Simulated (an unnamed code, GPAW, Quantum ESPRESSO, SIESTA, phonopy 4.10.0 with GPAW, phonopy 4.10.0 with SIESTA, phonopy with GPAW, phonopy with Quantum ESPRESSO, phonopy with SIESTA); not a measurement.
# RbBr (Fm-3m): frozen phonons in the unit cell, part 2 of 2

Aim: the zone-centre modes of RbBr (Fm-3m) from the forces on displaced atoms, in more than one program.

Quantum ESPRESSO 7.5; DFT LDA, scalar-relativistic, plane waves, JTH PAW pseudopotentials (first level; the others are named where they enter).

So far, highest optical zone-centre mode (no LO-TO term) (cm⁻¹): step 5 (force constants by phonopy, Quantum ESPRESSO LDA (own cell)) 99.4.

The database entry behind the starting cell differs from later determinations by our own check (about 0.5 % short), so it need not match the best structure at ambient conditions.

## (8) From forces to phonons, GPAW LDA (own cell)

Level of this step: DFT LDA, scalar-relativistic, plane waves, GPAW PAW setups (phonopy 4.10.0 with GPAW).

Contents of phonons.py:

```python
import numpy as np
import phonopy

ph = phonopy.load('phonopy_disp.yaml', produce_fc=False, is_nac=False)
f = np.load('forces.npy')
ph.forces = f - f.mean(axis=1, keepdims=True)
ph.produce_force_constants()
ph.symmetrize_force_constants()
ph.run_qpoints([[0, 0, 0]])
print('THz', np.round(ph.qpoints.frequencies[0], 3))
ph.set_irreps([0, 0, 0], degeneracy_tolerance=0.05)
ph.show_irreps()
```

Launch:

```bash
python phonons.py
```

The log of the run:

```text
THz [0.    0.    0.    2.992 2.992 2.992]

-------------------------------
  Irreducible representations
-------------------------------
q-point: [0. 0. 0.]
Point group: m-3m
Point group at q-point: m-3m

Original rotation matrices:

     1         2         3         4         5         6
 --------  --------  --------  --------  --------  --------
  1  0  0  -1  0  0   1  1  1  -1 -1 -1   0  1  0   0 -1  0
  0  1  0   0 -1  0   0  0 -1   0  0  1   1  0  0  -1  0  0
  0  0  1   0  0 -1  -1  0  0   1  0  0  -1 -1 -1   1  1  1

     7         8         9        10        11        12
 --------  --------  --------  --------  --------  --------
  0  0 -1   0  0  1  -1 -1 -1   1  1  1   0 -1  0   0  1  0
  1  1  1  -1 -1 -1   0  0  1   0  0 -1  -1  0  0   1  0  0
  0 -1  0   0  1  0   0  1  0   0 -1  0   0  0 -1   0  0  1

    13        14        15        16        17        18
 --------  --------  --------  --------  --------  --------
  0  0  1   0  0 -1  -1  0  0   1  0  0   0  0  1   0  0 -1
 -1 -1 -1   1  1  1   0 -1  0   0  1  0   1  0  0  -1  0  0
  1  0  0  -1  0  0   1  1  1  -1 -1 -1   0  1  0   0 -1  0

    19        20        21        22        23        24
 --------  --------  --------  --------  --------  --------
 -1  0  0   1  0  0  -1 -1 -1   1  1  1   0 -1  0   0  1  0
  1  1  1  -1 -1 -1   0  1  0   0 -1  0   0  0 -1   0  0  1
  0  0 -1   0  0  1   1  0  0  -1  0  0   1  1  1  -1 -1 -1

    25        26        27        28        29        30
 --------  --------  --------  --------  --------  --------
  0  1  0   0 -1  0   0  0 -1   0  0  1   1  0  0  -1  0  0
 -1 -1 -1   1  1  1   0 -1  0   0  1  0   0  0  1   0  0 -1
  0  0  1   0  0 -1  -1  0  0   1  0  0  -1 -1 -1   1  1  1

    31        32        33        34        35        36
 --------  --------  --------  --------  --------  --------
  1  1  1  -1 -1 -1   0  1  0   0 -1  0   0  0 -1   0  0  1
[...]
37        38        39        40        41        42
 --------  --------  --------  --------  --------  --------
[...]
43        44        45        46        47        48
 --------  --------  --------  --------  --------  --------
[...]
Transformation matrix:

 0.000  0.500  0.500
 0.500  0.000  0.500
 0.500  0.500  0.000

Rotation matrices after transformation matrix:

     E         i        C4        S4       C4^2       sgh
 --------  --------  --------  --------  --------  --------
[...]
C4        S4       C4^2       sgh       C2        sgd
 --------  --------  --------  --------  --------  --------
[...]
C4^2       sgh       C2        sgd       C3        S6
 --------  --------  --------  --------  --------  --------
[...]
C2        sgd       C3        S6        C4        S4
 --------  --------  --------  --------  --------  --------
[...]
C3        S6        C2        sgd       C3        S6
 --------  --------  --------  --------  --------  --------
[...]
C4        S4        C3        S6        C4        S4
 --------  --------  --------  --------  --------  --------
[...]
0  1  0   0 -1  0   0  0  1   0  0 -1   0  0  1   0  0 -1
  1  0  0  -1  0  0   1  0  0  -1  0  0   0 -1  0   0  1  0

    C3        S6        C2        sgd       C3        S6
 --------  --------  --------  --------  --------  --------
  0 -1  0   0  1  0  -1  0  0   1  0  0   0 -1  0   0  1  0
  0  0  1   0  0 -1   0  0  1   0  0 -1   0  0 -1   0  0  1
 -1  0  0   1  0  0   0  1  0   0 -1  0   1  0  0  -1  0  0

    C2        sgd       C3        S6        C4        S4
 --------  --------  --------  --------  --------  --------
 -1  0  0   1  0  0   0  1  0   0 -1  0   1  0  0  -1  0  0
  0  0 -1   0  0  1   0  0 -1   0  0  1   0  0 -1   0  0  1
  0 -1  0   0  1  0  -1  0  0   1  0  0   0  1  0   0 -1  0

Character table:

  1 (   0.000): T1u
    ( 3,   0.0) ( 3, 180.0) ( 1,   0.0) ( 1, 180.0) ( 1, 180.0) ( 1,   0.0)
    ( 1,   0.0) ( 1, 180.0) ( 1, 180.0) ( 1,   0.0) ( 1, 180.0) ( 1,   0.0)
    ( 1, 180.0) ( 1,   0.0) ( 1, 180.0) ( 1,   0.0) ( 0,   0.0) ( 0,   0.0)
    ( 1, 180.0) ( 1,   0.0) ( 0,   0.0) ( 0,   0.0) ( 1,   0.0) ( 1, 180.0)
    ( 0,   0.0) ( 0,   0.0) ( 1, 180.0) ( 1,   0.0) ( 0,   0.0) ( 0,   0.0)
    ( 1,   0.0) ( 1, 180.0) ( 0,   0.0) ( 0,   0.0) ( 1,   0.0) ( 1, 180.0)
    ( 0,   0.0) ( 0,   0.0) ( 1, 180.0) ( 1,   0.0) ( 0,   0.0) ( 0,   0.0)
    ( 1, 180.0) ( 1,   0.0) ( 0,   0.0) ( 0,   0.0) ( 1,   0.0) ( 1, 180.0)

  4 (   2.992): T1u
    ( 3,   0.0) ( 3, 180.0) ( 1,   0.0) ( 1, 180.0) ( 1, 180.0) ( 1,   0.0)
    ( 1,   0.0) ( 1, 180.0) ( 1, 180.0) ( 1,   0.0) ( 1, 180.0) ( 1,   0.0)
    ( 1, 180.0) ( 1,   0.0) ( 1, 180.0) ( 1,   0.0) ( 0,   0.0) ( 0,   0.0)
    ( 1, 180.0) ( 1,   0.0) ( 0,   0.0) ( 0,   0.0) ( 1,   0.0) ( 1, 180.0)
    ( 0,   0.0) ( 0,   0.0) ( 1, 180.0) ( 1,   0.0) ( 0,   0.0) ( 0,   0.0)
    ( 1,   0.0) ( 1, 180.0) ( 0,   0.0) ( 0,   0.0) ( 1,   0.0) ( 1, 180.0)
    ( 0,   0.0) ( 0,   0.0) ( 1, 180.0) ( 1,   0.0) ( 0,   0.0) ( 0,   0.0)
    ( 1, 180.0) ( 1,   0.0) ( 0,   0.0) ( 0,   0.0) ( 1,   0.0) ( 1, 180.0)
```

Worked out from the results:

```yaml
highest_optical_zone_centre_mode_no_lo_to_term: 99.8 cm⁻¹
lowest_optical_zone_centre_mode: 99.8 cm⁻¹
```

No LO-TO term; unit eigenvectors of the mass-weighted matrix. Modes at Γ, with each element's share of the kinetic energy:

```csv
mode,frequency (cm⁻¹),symmetry,Rb %,Br %
1,0.0,T1u,52,48
2,0.0,T1u,52,48
3,0.0,T1u,52,48
4,99.8,T1u,48,52
5,99.8,T1u,48,52
6,99.8,T1u,48,52
```

The highest optical mode goes from 99.4 cm⁻¹ in the first level to 99.8 cm⁻¹, in a cell 0.7 % smaller.

## (9) The two compared: Quantum ESPRESSO LDA JTH PAW 40 (own cell) and GPAW LDA 600 (own cell)

Modes are matched by rank at each shared wavevector, so modes of unlike symmetry can be paired where their order differs.

Worked out from the results:

```
root-mean-square difference : 0.42 cm⁻¹
largest difference          : 0.42 cm⁻¹
```

Mode numbers are those of the first run; the acoustic modes at Γ are left out. Frequencies side by side, by row:

```csv
q (reciprocal lattice),mode,Quantum ESPRESSO LDA JTH PAW 40 (own cell) (cm⁻¹),GPAW LDA 600 (own cell) (cm⁻¹)
0 0 0,4,99.38,99.8
0 0 0,5,99.38,99.8
0 0 0,6,99.38,99.8
```

The largest difference on the solved modes is 0.42 cm⁻¹, 0.42 % of the first level's highest frequency.

## (10) The level's own cell, SIESTA LDA DZP

A level has its own equilibrium cell, which is sought here; levels that aren't relaxed below take the first one's cell. Strictly confined atomic orbitals (DZP) keep the basis small; forces then carry an error of the basis and a ripple from the real-space grid.

This step: DFT LDA, numerical atomic orbitals (DZP), PseudoDojo norm-conserving pseudopotentials converted to PSML (SIESTA 5.4.2).

Contents of relax.py:

```python
import os
import numpy as np
from ase.io import read, write
from ase.units import Rydberg
from ase.calculators.siesta import Siesta
from ase.calculators.siesta.parameters import Species
from ase.constraints import FixSymmetry
from ase.optimize import BFGS
from ase.filters import FrechetCellFilter

def calculator(label):
    return Siesta(label='siesta', directory=label, command='mpirun -n 4 siesta < PREFIX.fdf > PREFIX.out', xc='PW92', basis_set='DZP',
                  energy_shift=0.005 * Rydberg, mesh_cutoff=800 * Rydberg, spin='non-polarized', pseudo_path=os.path.abspath('pseudo'), symlink_pseudos=True,
                  species=[Species(symbol=e, basis_set='DZP', pseudopotential=e + '.psml') for e in ['Rb', 'Br']],
                  fdf_arguments={'kgrid.MonkhorstPack': ['6 0 0 0.0', '0 6 0 0.0', '0 0 6 0.0'], 'SCF.DM.Tolerance': 1e-6, 'MaxSCFIterations': 200, 'SCF.MustConverge': True,
                                 'ElectronicTemperature': '0.01 eV', 'SCF.Mixer.Weight': 0.2, 'SCF.Mixer.History': 8, 'Diag.ParallelOverK': True,
                                 'Grid.CellSampling': ['0.5 0.5 0.0', '0.5 0.0 0.5', '0.0 0.5 0.5']})

atoms = read('POSCAR')
atoms.set_constraint(FixSymmetry(atoms, symprec=1e-3))
atoms.calc = calculator('relax')
opt = BFGS(FrechetCellFilter(atoms), trajectory='relax.traj')
if not opt.run(fmax=0.002, steps=80):
    raise RuntimeError('relaxation not converged')
print('cell', atoms.cell.cellpar().round(4), 'volume per atom', round(atoms.get_volume() / len(atoms), 4))
```

Contents of POSCAR:

```
Rb Br
 1.0000000000000000
     0.0000000000000000    3.3431065999999992    3.3431066000000009
     3.3431066000000009    0.0000000000000000    3.3431066000000009
     3.3431066000000009    3.3431065999999992    0.0000000000000000
 Rb  Br 
   1   1
Direct
  0.0000000000000000  0.0000000000000000  0.0000000000000000
  0.5000000000000000  0.4999999999999999  0.5000000000000000
```

Launch:

```bash
python relax.py
```

The log of the run:

```text
[clock times left out]
Step          Energy          fmax
BFGS:    0    -1169.883419        0.106485
BFGS:    1    -1169.883880        0.096589
BFGS:    2    -1169.885968        0.002370
BFGS:    3    -1169.885969        0.000081
cell [ 4.7659  4.7659  4.7659 60.     60.     60.    ] volume per atom 38.2721
```

Hardware: 4 MPI ranks of Intel Xeon at 2.50GHz (Skylake/Cascade Lake), shared host.

Relaxation path:

```csv
step,energy less that of the first step (eV),volume (Å³)
1,0.0000,74.73
2,-0.0005,74.90
3,-0.0025,76.58
4,-0.0025,76.54
```

```csv
"conventional cell, symmetrised",before,after,change
a (Å),6.686,6.740,+0.8 %
b (Å),6.686,6.740,+0.8 %
c (Å),6.686,6.740,+0.8 %
volume (Å³/atom),37.36,38.27,+2.4 %
```

Final coordinates:

```cif
data_structure
_symmetry_space_group_name_H-M 'P 1'
_symmetry_Int_Tables_number 1
_cell_length_a 4.7659
_cell_length_b 4.7659
_cell_length_c 4.7659
_cell_angle_alpha 60.000
_cell_angle_beta 60.000
_cell_angle_gamma 60.000
_cell_volume 76.54
loop_
_atom_site_label
_atom_site_type_symbol
_atom_site_fract_x
_atom_site_fract_y
_atom_site_fract_z
_atom_site_occupancy
Rb1 Rb 0.00000 0.00000 0.00000 1
Br2 Br 0.50000 0.50000 0.50000 1
```

Numbers from this step:

```yaml
volume_per_atom: 38.27 Å³
```

Its volume is 2.4 % above that of the first level.

## (11) Forces on displaced atoms, SIESTA LDA DZP (own cell)

Contents of forces.py:

```python
import os
import numpy as np
from ase.io import read, write
from ase.units import Rydberg
from ase.calculators.siesta import Siesta
from ase.calculators.siesta.parameters import Species
from glob import glob

def calculator(label):
    return Siesta(label='siesta', directory=label, command='mpirun -n 4 siesta < PREFIX.fdf > PREFIX.out', xc='PW92', basis_set='DZP',
                  energy_shift=0.005 * Rydberg, mesh_cutoff=800 * Rydberg, spin='non-polarized', pseudo_path=os.path.abspath('pseudo'), symlink_pseudos=True,
                  species=[Species(symbol=e, basis_set='DZP', pseudopotential=e + '.psml') for e in ['Rb', 'Br']],
                  fdf_arguments={'kgrid.MonkhorstPack': ['6 0 0 0.0', '0 6 0 0.0', '0 0 6 0.0'], 'SCF.DM.Tolerance': 1e-6, 'MaxSCFIterations': 200, 'SCF.MustConverge': True,
                                 'ElectronicTemperature': '0.01 eV', 'SCF.Mixer.Weight': 0.2, 'SCF.Mixer.History': 8, 'Diag.ParallelOverK': True,
                                 'Grid.CellSampling': ['0.5 0.5 0.0', '0.5 0.0 0.5', '0.0 0.5 0.5']})

forces = []
for name in sorted(glob('POSCAR-*')):
    atoms = read(name, format='vasp')
    atoms.calc = calculator(name.replace('POSCAR', 'disp'))
    forces.append(atoms.get_forces())
    print(name, 'energy', round(atoms.get_potential_energy(), 6), 'eV  largest force', round(float(abs(forces[-1]).max()), 5), 'eV/A', flush=True)
np.save('forces.npy', np.array(forces))
```

Contents of POSCAR:

```
Rb Br
 1.0000000000000000
     0.0000000000000000    3.3699796000000002    3.3699796000000002
     3.3699796000000002    0.0000000000000000    3.3699796000000002
     3.3699796000000002    3.3699796000000006    0.0000000000000000
 Rb  Br 
   1   1
Direct
  0.0000000000000000  0.0000000000000000 -0.0000000000000000
  0.4999999999999999  0.4999999999999999  0.5000000000000001
```

Contents of displace.py:

```python
import phonopy
from phonopy.interface.calculator import read_crystal_structure, write_supercells_with_displacements

cell, info = read_crystal_structure('POSCAR', interface_mode='vasp')
ph = phonopy.Phonopy(cell, supercell_matrix=[1, 1, 1], primitive_matrix='P')
ph.generate_displacements(distance=0.02)
write_supercells_with_displacements('vasp', ph.supercell, ph.supercells_with_displacements)
ph.save('phonopy_disp.yaml')
print(len(ph.supercells_with_displacements), 'displaced supercells of', len(ph.supercell), 'atoms')
```

Launch:

```bash
python displace.py
python forces.py
```

The log of the run:

```text
POSCAR-001 energy -1169.885595 eV  largest force 0.02618 eV/A
POSCAR-002 energy -1169.885597 eV  largest force 0.02613 eV/A
```

Worked out from the results:

```
net force left over, by displaced cell : 6.00e-5, 0 eV/Å
```

The largest force component is 0.026 eV/Å.

## (12) Force constants by phonopy, SIESTA LDA DZP (own cell)

phonons.py is that of step 8.

Launch:

```bash
python phonons.py
```

The log of the run:

```text
THz [-0.     0.     0.     3.307  3.307  3.307]

-------------------------------
  Irreducible representations
-------------------------------
q-point: [0. 0. 0.]
Point group: m-3m
Point group at q-point: m-3m

Original rotation matrices:

     1         2         3         4         5         6
 --------  --------  --------  --------  --------  --------
  1  0  0  -1  0  0   1  1  1  -1 -1 -1   0  1  0   0 -1  0
  0  1  0   0 -1  0   0  0 -1   0  0  1   1  0  0  -1  0  0
  0  0  1   0  0 -1  -1  0  0   1  0  0  -1 -1 -1   1  1  1

     7         8         9        10        11        12
 --------  --------  --------  --------  --------  --------
[...]
13        14        15        16        17        18
 --------  --------  --------  --------  --------  --------
[...]
37        38        39        40        41        42
[...]
43        44        45        46        47        48
[...]
Transformation matrix:

 0.000  0.500  0.500
 0.500  0.000  0.500
 0.500  0.500  0.000

[...]
C4        S4       C4^2       sgh       C2        sgd
[...]
C4^2       sgh       C2        sgd       C3        S6
[...]
C2        sgd       C3        S6        C4        S4
[...]
C3        S6        C2        sgd       C3        S6
[...]
C4        S4        C3        S6        C4        S4
[...]
C3        S6        C2        sgd       C3        S6
 --------  --------  --------  --------  --------  --------
[...]
C2        sgd       C3        S6        C4        S4
 --------  --------  --------  --------  --------  --------
[...]
0  0 -1   0  0  1   0  0 -1   0  0  1   0  0 -1   0  0  1
  0 -1  0   0  1  0  -1  0  0   1  0  0   0  1  0   0 -1  0

Character table:

  1 (  -0.000): T1u
    ( 3,   0.0) ( 3, 180.0) ( 1,   0.0) ( 1, 180.0) ( 1, 180.0) ( 1,   0.0)
    ( 1,   0.0) ( 1, 180.0) ( 1, 180.0) ( 1,   0.0) ( 1, 180.0) ( 1,   0.0)
    ( 1, 180.0) ( 1,   0.0) ( 1, 180.0) ( 1,   0.0) ( 0,   0.0) ( 0,   0.0)
[...]
4 (   3.307): T1u
[...]
( 0,   0.0) ( 0,   0.0) ( 1, 180.0) ( 1,   0.0) ( 0,   0.0) ( 0,   0.0)
    ( 1, 180.0) ( 1,   0.0) ( 0,   0.0) ( 0,   0.0) ( 1,   0.0) ( 1, 180.0)
```

Numbers from this step:

```yaml
highest_optical_zone_centre_mode_no_lo_to_term: 110.3 cm⁻¹
lowest_optical_zone_centre_mode: 110.3 cm⁻¹
```

No LO-TO term; unit eigenvectors of the mass-weighted matrix. The modes at Γ (shares of kinetic energy by element, %):

```csv
mode,frequency (cm⁻¹),symmetry,Rb %,Br %
1,0.0,T1u,52,48
2,0.0,T1u,52,48
3,0.0,T1u,52,48
4,110.3,T1u,48,52
5,110.3,T1u,48,52
6,110.3,T1u,48,52
```

The highest optical mode goes from 99 cm⁻¹ in the first level to 110 cm⁻¹, in a cell 2.4 % larger.

## (13) The two compared: Quantum ESPRESSO LDA JTH PAW 40 (own cell) and SIESTA LDA DZP (own cell)

Numbers from this step:

```yaml
root_mean_square_difference: 10.94 cm⁻¹
largest_difference: 10.94 cm⁻¹
```

Optical modes, paired by symmetry label. Frequencies side by side, by row:

```csv
q (reciprocal lattice),mode,Quantum ESPRESSO LDA JTH PAW 40 (own cell) (cm⁻¹),SIESTA LDA DZP (own cell) (cm⁻¹)
0 0 0,4,99.38,110.3
0 0 0,5,99.38,110.3
0 0 0,6,99.38,110.3
```

The largest difference on the solved modes is 10.9 cm⁻¹, 11 % of the first level's highest frequency, on a mode that goes from 99 to 110 cm⁻¹. With one functional a miss of this size is no scatter between programs: it points to the atomic-orbital basis or the pseudopotentials of the second run.

## (14) All levels side by side

Results are set side by side.

Optical modes at the zone centre, no LO-TO term. Levels:

```csv
level,volume (Å³/atom),highest (cm⁻¹),median (cm⁻¹),lowest optical (cm⁻¹),imaginary modes
Quantum ESPRESSO LDA JTH PAW 40 (own cell),37.36,99.4,99.4,99.4,0
GPAW LDA 600 (own cell),37.11,99.8,99.8,99.8,0
SIESTA LDA DZP (own cell),38.27,110.3,110.3,110.3,0
```

The highest mode spans 99.4 to 110.3 cm⁻¹ over the rows.

## (15) Outcome

| Item | Value |
| --- | --- |
| space group after relaxation | Fm-3m |
| highest and lowest optical mode, Quantum ESPRESSO LDA JTH PAW 40 (own cell) | 99 and 99 cm⁻¹ |
| highest and lowest optical mode, GPAW LDA 600 (own cell) | 100 and 100 cm⁻¹ |
| highest and lowest optical mode, SIESTA LDA DZP (own cell) | 110 and 110 cm⁻¹ |
| highest optical zone-centre mode (no LO-TO term) (first level) | 99.4 cm⁻¹ |

In words: With Quantum ESPRESSO LDA the optical modes of RbBr at the zone centre lie at 99 cm⁻¹, so it is stable at Γ. Without the LO-TO term the highest polar mode is the transverse one. Each in its own relaxed cell, GPAW LDA 600 misses Quantum ESPRESSO LDA JTH PAW 40 by 0.42 %, and SIESTA LDA DZP, the farthest, misses it by 11 % of its highest frequency (root mean square). GPAW LDA 600 (own cell) and SIESTA LDA DZP (own cell) stand 11 % apart by the same measure. Where modes are paired by rank, a crossing of modes can hide larger changes than these shares show. No row of the table has an imaginary mode at the zone centre; other wavevectors were not solved. No LO-TO term was added to the displaced-cell results, so polar modes near Γ lack their splitting. These are harmonic frequencies at zero temperature: anharmonic shifts and linewidths and thermal expansion are left out. The unnamed code's run uses PAW files made for PBE under another functional.

[Host names and launcher messages were left out of these logs when they were recorded.]

[Logs are printed without paths, hosts, clocks, repeated set-up lines and the standing remarks that a program may print on its own settings, such as how far it seeks lower states.]

[Hosts, paths, dates, database ids (printed as entryN), source tags and the programs' standing remarks are cut or masked in the printed files.]
